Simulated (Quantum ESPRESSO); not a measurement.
# ZrO2 (Cubic zirconia): pressure against volume, fitted and tested on a withheld row

The database entry behind the starting cell differs from later determinations by our own check (about 0.5 % short), so it need not match the best structure at ambient conditions.

System: ZrO2 (Cubic zirconia), 1 Zr and 2 O in the cell, space group Fm-3m. From the study “ZrO2 (Cubic zirconia): a worked LO-TO splitting”.

Method: DFT PBE, scalar-relativistic, plane waves, PseudoDojo norm-conserving pseudopotentials (Quantum ESPRESSO 7.5). Settings shared by all rows: cutoff 92 Ry, 8×8×8 k-mesh, fixed occupations, SCF threshold 1.00e-12 Ry.

Each row is one run; the cell is scaled evenly and the fractional positions agree within 0.0002.

Results; the value marked ? is withheld (times on 4 MPI ranks of Intel Xeon Platinum 8375C at 2.90GHz (Ice Lake), shared host):

```
volume (Å³/atom)  pressure (GPa)  time
          10.471           16.67  15 s
          10.805               ?  12 s
          11.139            0.00  11 s
          11.474           -6.56  13 s
          11.808          -12.18  15 s
```

Q: What pressure should the row at volume = 10.805 Å³/atom hold? Fit a suitable law to the other rows.

**Law.** The bulk modulus is B = −dP/d ln V, and it changes with volume, so the pressure is fitted as a parabola in u = ln(V/11.139). In symbols, P = c0 + c1 u + c2 u², with pressure in GPa.

**Fit.** Least squares on 4 rows gives c0 = 0.024737, c1 = -238.181 and c2 = 499.815.

```
volume (Å³/atom)          u  computed      fit  computed − fit
          10.471  -0.061843     16.67   16.666           0.004
          11.139          0      0.00    0.025          -0.025
          11.474   0.029631     -6.56   -6.594           0.034
          11.808   0.058325    -12.18  -12.167          -0.013
```

At V = 11.139, where u = 0, the slope gives B = −dP/d ln V = 238 GPa. The fit crosses zero pressure at u = 1.0e-4, V = 11.14 Å³/atom.

**Prediction.** At volume = 10.805 Å³/atom, u = -0.030443, so the law predicts 7.739 GPa. The computed value is 7.68 GPa, 0.059 below the prediction (0.8 % of it). The row lies between fitted rows, so this is an interpolation.

[Host names and launcher messages were left out of these logs when they were recorded.]

[Logs are printed without paths, hosts, clocks, repeated set-up lines and the standing remarks that a program may print on its own settings, such as how far it seeks lower states.]

[Hosts, paths, dates, database ids (printed as entryN), source tags and the programs' standing remarks are cut or masked in the printed files.]
